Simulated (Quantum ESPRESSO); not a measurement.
# GaAs (F-43m): zone-centre phonons

Aim: the zone-centre modes of GaAs (F-43m).

Main program and level: Quantum ESPRESSO 7.5; DFT LDA, scalar-relativistic, plane waves, GBRV ultrasoft pseudopotentials.

## 1. The starting structure

Symmetry: F-43m, No. 216, cubic system. Conventional cell: a = 5.654 Å, b = 5.654 Å, c = 5.654 Å, α = 90.00°, β = 90.00°, γ = 90.00°. Ga has 4 As at 2.45 Å nearest. As has 4 Ga at 2.45 Å nearest. Farther neighbours are not listed.

## 2. A first look

A cheap run with smearing and empty bands tells whether the crystal has a gap, which decides between fixed occupations and smearing later on.

The input, probe.in:

```
 &control
    calculation='scf',
    prefix='x',
    outdir='./tmp',
    pseudo_dir='./pseudo',
    tprnfor=.true.,
    tstress=.true.,
    verbosity='high',
 /
 &system
    ibrav=2,
    celldm(1)=10.68394459,
    nat=2,
    ntyp=2,
    ecutwfc=50.0,
    ecutrho=400.0,
    occupations='smearing',
    smearing='gaussian',
    degauss=0.01,
 /
 &electrons
    conv_thr=1.0d-07,
    mixing_beta=0.7,
    electron_maxstep=100,
 /
ATOMIC_SPECIES
 Ga     69.7230  Ga.upf
 As     74.9216  As.upf
ATOMIC_POSITIONS crystal
 Ga     0.000000000   0.000000000   0.000000000
 As     0.250000000   0.250000000   0.250000000
K_POINTS automatic
 6 6 6 1 1 1
```

Run with:

```bash
$ OMP_NUM_THREADS=1 mpirun -n 4 pw.x -nk 4 -in probe.in > probe.out
```

The program printed:

```text
[banners, grids, parts of the stress and lines that vanish by symmetry left out]
Program PWSCF v.7.5
     bravais-lattice index     =            2
     lattice parameter (alat)  =      10.6839  a.u.
[...]
kinetic-energy cutoff     =      50.0000  Ry
     charge density cutoff     =     400.0000  Ry
     scf convergence threshold =      1.0E-07
[...]
Exchange-correlation= SLA  PZ   NOGX NOGC
                           (   1   1   0   0   0   0   0)
[...]
24 Sym. Ops. (no inversion) found
[...]
(     0          1          0      )
                  (     0          0          1      )
[...]
(  0.0000000  1.0000000  0.0000000 )
                  (  0.0000000  0.0000000  1.0000000 )
[...]
(     1          0         -1      )
                  (     0          0         -1      )
[...]
(  0.0000000  1.0000000  0.0000000 )
[...]
(    -1          0          1      )
                  (    -1          0          0      )
[...]
(  0.0000000  0.0000000  1.0000000 )
                  (  0.0000000 -1.0000000  0.0000000 )
[...]
number of k points=    28  Gaussian smearing, width (Ry)=  0.0100
[...]
End of self-consistent calculation
[...]
the Fermi energy is     7.3705 ev
!    total energy              =    -454.82700839 Ry
[...]
convergence has been achieved in  10 iterations
[...]
atom    1 type  1   force =     0.00000000    0.00000000    0.00000000
     atom    2 type  2   force =    -0.00000000   -0.00000000    0.00000000
[...]
Total force =     0.000000     Total SCF correction =     0.000000
[...]
total   stress  (Ry/bohr**3)                   (kbar)     P=      -22.16
[...]
XML data file, charge density, pseudopotentials, collected wavefunctions

   JOB DONE.
```

Elapsed: 5.6 s, on 4 MPI ranks of Arm Neoverse V2, shared host; 22 s of CPU time.

Numbers from this step:

* volume per atom: 22.59 Å³
* pressure: -2.216 GPa
* gap on the k-mesh: 1.015 eV

A gap of 1.0 eV opens on this mesh, so the crystal is taken as an insulator; the start stands at -2.2 GPa.

## 3. Relaxation

The relaxation runs at a cutoff a fifth above that of the response, since stress converges more slowly with the basis than frequencies do. Forces and stress are brought to rest with tight thresholds.

The input, relax.in:

```
 &control
    calculation='vc-relax',
    prefix='x',
    outdir='./tmp',
    pseudo_dir='./pseudo',
    tprnfor=.true.,
    tstress=.true.,
    forc_conv_thr=2.0d-05,
    etot_conv_thr=1.0d-07,
    nstep=40,
 /
 &system
    ibrav=2,
    celldm(1)=10.68394459,
    nat=2,
    ntyp=2,
    ecutwfc=60,
    ecutrho=480.0,
    occupations='fixed',
    nbnd=14,
 /
 &electrons
    conv_thr=1.0d-11,
    mixing_beta=0.7,
    electron_maxstep=100,
 /
 &ions
 /
 &cell
    press_conv_thr=0.2,
 /
ATOMIC_SPECIES
 Ga     69.7230  Ga.upf
 As     74.9216  As.upf
ATOMIC_POSITIONS crystal
 Ga     0.000000000   0.000000000   0.000000000
 As     0.250000000   0.250000000   0.250000000
K_POINTS automatic
 8 8 8 1 1 1
```

Run with:

```bash
$ OMP_NUM_THREADS=1 mpirun -n 4 pw.x -nk 4 -in relax.in > relax.out
```

The program printed:

```text
[banners, grids, parts of the stress and lines that vanish by symmetry left out]
[banner, memory and clock lines left out]
Program PWSCF v.7.5

[...]
kinetic-energy cutoff     =      60.0000  Ry
     charge density cutoff     =     480.0000  Ry
     scf convergence threshold =      1.0E-11
[...]
energy convergence thresh.=      1.0E-07
     force convergence thresh. =      2.0E-05
     press convergence thresh. =      2.0E-01
     Exchange-correlation= SLA  PZ   NOGX NOGC
                           (   1   1   0   0   0   0   0)
[...]
24 Sym. Ops. (no inversion) found
[...]
number of k points=    60
[...]
End of self-consistent calculation
[...]
highest occupied, lowest unoccupied level (ev):     6.9045    7.8467
!    total energy              =    -454.82753127 Ry
[...]
convergence has been achieved in  16 iterations
[...]
atom    1 type  1   force =     0.00000000    0.00000000    0.00000000
     atom    2 type  2   force =     0.00000000    0.00000000    0.00000000
     Total force =     0.000000     Total SCF correction =     0.000000
[...]
total   stress  (Ry/bohr**3)                   (kbar)     P=      -16.22
[...]
number of bfgs steps    =   0
[...]
CELL_PARAMETERS (alat= 10.68394459)
[...]
ATOMIC_POSITIONS (crystal)
Ga               0.0000000000        0.0000000000        0.0000000000
As               0.2500000000        0.2500000000        0.2500000000
[...]
New effective cutoffs (rho, wfc):  482.36   60.33
[...]
End of self-consistent calculation
[...]
highest occupied, lowest unoccupied level (ev):     7.0092    7.9754
!    total energy              =    -454.82775994 Ry
[...]
convergence has been achieved in   6 iterations
[...]
atom    1 type  1   force =     0.00000000   -0.00000000    0.00000000
     atom    2 type  2   force =     0.00000000    0.00000000    0.00000000
     Total force =     0.000000     Total SCF correction =     0.000000
[...]
total   stress  (Ry/bohr**3)                   (kbar)     P=      -10.73
[...]
number of bfgs steps    =   1
[...]
CELL_PARAMETERS (alat= 10.68394459)
[...]
ATOMIC_POSITIONS (crystal)
Ga               0.0000000000        0.0000000000       -0.0000000000
As               0.2500000000        0.2500000000        0.2500000000
[...]
New effective cutoffs (rho, wfc):  486.38   60.84
[...]
End of self-consistent calculation
[...]
highest occupied, lowest unoccupied level (ev):     7.1685    8.1714
!    total energy              =    -454.82791464 Ry
[...]
convergence has been achieved in   8 iterations
[...]
atom    1 type  1   force =    -0.00000000   -0.00000000    0.00000000
     atom    2 type  2   force =    -0.00000000    0.00000000   -0.00000000
     Total force =     0.000000     Total SCF correction =     0.000000
[...]
total   stress  (Ry/bohr**3)                   (kbar)     P=       -1.87
[...]
number of bfgs steps    =   2
[...]
CELL_PARAMETERS (alat= 10.68394459)
[...]
ATOMIC_POSITIONS (crystal)
[...]
New effective cutoffs (rho, wfc):  487.23   60.94
[...]
End of self-consistent calculation
[...]
highest occupied, lowest unoccupied level (ev):     7.2022    8.2129
!    total energy              =    -454.82791952 Ry
[...]
convergence has been achieved in   7 iterations
[...]
atom    1 type  1   force =     0.00000000    0.00000000   -0.00000000
     atom    2 type  2   force =    -0.00000000   -0.00000000    0.00000000
     Total force =     0.000000     Total SCF correction =     0.000000
[...]
total   stress  (Ry/bohr**3)                   (kbar)     P=        0.04
[...]
number of bfgs steps    =   3
[...]
small trust_radius: resetting bfgs history
[...]
CELL_PARAMETERS (alat= 10.68394459)
[...]
ATOMIC_POSITIONS (crystal)
[...]
New effective cutoffs (rho, wfc):  487.23   60.94
[...]
End of self-consistent calculation
[...]
highest occupied, lowest unoccupied level (ev):     7.2020    8.2126
!    total energy              =    -454.82791952 Ry
[...]
convergence has been achieved in   4 iterations
[...]
atom    1 type  1   force =     0.00000000    0.00000000    0.00000000
     atom    2 type  2   force =    -0.00000000   -0.00000000   -0.00000000
     Total force =     0.000000     Total SCF correction =     0.000000
[...]
total   stress  (Ry/bohr**3)                   (kbar)     P=        0.03
[...]
bfgs converged in   5 scf cycles and   4 bfgs steps
[...]
End of BFGS Geometry Optimization
     Final enthalpy           =    -454.8279195249 Ry
     File ./tmp/x.bfgs deleted, as requested
[...]
CELL_PARAMETERS (alat= 10.68394459)
[...]
ATOMIC_POSITIONS (crystal)
Ga              -0.0000000000        0.0000000000       -0.0000000000
As               0.2500000000        0.2500000000        0.2500000000
[...]
Final scf calculation at the relaxed structure.
[...]
kinetic-energy cutoff     =      60.0000  Ry
     charge density cutoff     =     480.0000  Ry
     scf convergence threshold =      1.0E-13
[...]
press convergence thresh. =      2.0E-01
     Exchange-correlation= SLA  PZ   NOGX NOGC
                           (   1   1   0   0   0   0   0)
[...]
24 Sym. Ops. (no inversion) found
[...]
number of k points=    60
[...]
c_bands:  1 eigenvalues not converged
     c_bands:  1 eigenvalues not converged
     c_bands:  1 eigenvalues not converged
     c_bands:  1 eigenvalues not converged
     c_bands:  1 eigenvalues not converged
[...]
End of self-consistent calculation
[...]
highest occupied, lowest unoccupied level (ev):     7.2020    8.2126
!    total energy              =    -454.82785929 Ry
[...]
convergence has been achieved in  19 iterations
[...]
atom    1 type  1   force =     0.00000000    0.00000000    0.00000000
     atom    2 type  2   force =    -0.00000000    0.00000000   -0.00000000
     Total force =     0.000000     Total SCF correction =     0.000000
[...]
total   stress  (Ry/bohr**3)                   (kbar)     P=        0.22
[...]
XML data file, charge density, pseudopotentials, collected wavefunctions
```

Elapsed: 72 s, on 4 MPI ranks; 4.8 min of CPU time.

The steps of the relaxation:

```
step  energy less that of the first step (eV)  largest force (eV/Å)  pressure (GPa)  volume (Å³)
   1                                   0.0000                0.0000           -1.62        45.18
   2                                  -0.0031                0.0000           -1.07        44.81
   3                                  -0.0052                0.0000           -0.19        44.25
   4                                  -0.0053                0.0000            0.00        44.14
   5                                  -0.0053                0.0000            0.00        44.14
   6                                  -0.0045                0.0000            0.02        44.14
```

```
conventional cell, symmetrised  before  after  change
                         a (Å)   5.654  5.610  -0.8 %
                         b (Å)   5.654  5.610  -0.8 %
                         c (Å)   5.654  5.610  -0.8 %
              volume (Å³/atom)   22.59  22.07  -2.3 %
```

Final coordinates:

```xyz
2
Lattice="-2.8049 0.0000 2.8049 0.0000 2.8049 2.8049 -2.8049 2.8049 0.0000" Properties=species:S:1:pos:R:3 pbc="T T T"
Ga    0.0000    0.0000    0.0000
As   -1.4025    1.4025    1.4025
```

The last row of the table of steps is pw.x's closing run on a basis chosen anew for the final cell, so its energy can jump.

Numbers from this step:

```yaml
volume_per_atom: 22.07 Å³
pressure: 0.02200 GPa
gap_on_the_k_mesh: 1.011 eV
```

The volume changes by -2.3 % from the cell with which this run began.

## 4. Ground state

The response is built on this ground state, so it is converged far tighter than an energy would need. With a gap, occupations are fixed, which also allows the response to an electric field.

The input, scf.in:

```
 &control
    calculation='scf',
    prefix='x',
    outdir='./tmp',
    pseudo_dir='./pseudo',
    tprnfor=.true.,
    tstress=.true.,
 /
 &system
    ibrav=2,
    celldm(1)=10.60113111,
    nat=2,
    ntyp=2,
    ecutwfc=50.0,
    ecutrho=400.0,
    occupations='fixed',
    nbnd=14,
 /
 &electrons
    conv_thr=1.0d-12,
    mixing_beta=0.7,
    electron_maxstep=100,
 /
ATOMIC_SPECIES
 Ga     69.7230  Ga.upf
 As     74.9216  As.upf
ATOMIC_POSITIONS crystal
 Ga     0.000000000   0.000000000   0.000000000
 As     0.250000000   0.250000000   0.250000000
K_POINTS automatic
 8 8 8 1 1 1
```

Run with:

```bash
$ OMP_NUM_THREADS=1 mpirun -n 4 pw.x -nk 4 -in scf.in > scf.out
```

The program printed:

```text
[banners, grids, parts of the stress and lines that vanish by symmetry left out]
[banner, memory and clock lines left out]
Program PWSCF v.7.5

[...]
kinetic-energy cutoff     =      50.0000  Ry
     charge density cutoff     =     400.0000  Ry
     scf convergence threshold =      1.0E-12
[...]
Exchange-correlation= SLA  PZ   NOGX NOGC
                           (   1   1   0   0   0   0   0)
[...]
24 Sym. Ops. (no inversion) found
[...]
number of k points=    60
[...]
End of self-consistent calculation
[...]
highest occupied, lowest unoccupied level (ev):     7.2026    8.2131
!    total energy              =    -454.82735590 Ry
[...]
convergence has been achieved in  16 iterations
[...]
atom    1 type  1   force =     0.00000000    0.00000000   -0.00000000
     atom    2 type  2   force =    -0.00000000    0.00000000   -0.00000000
     Total force =     0.000000     Total SCF correction =     0.000000
[...]
total   stress  (Ry/bohr**3)                   (kbar)     P=       -0.22
[...]
XML data file, charge density, pseudopotentials, collected wavefunctions
```

Run time: 13 s. Hardware: 4 MPI ranks; 51 s of CPU time.

Read from the output:

```yaml
pressure: -0.02200 GPa
```

The cell stands at -0.022 GPa, close enough for phonons.

(Part 1 of 2 ends here.)

[Host names and launcher messages were left out of these logs when they were recorded.]

[Logs are printed without paths, hosts, clocks, repeated set-up lines and the standing remarks that a program may print on its own settings, such as how far it seeks lower states.]

[Hosts, paths, dates, database ids (printed as entryN), source tags and the programs' standing remarks are cut or masked in the printed files.]
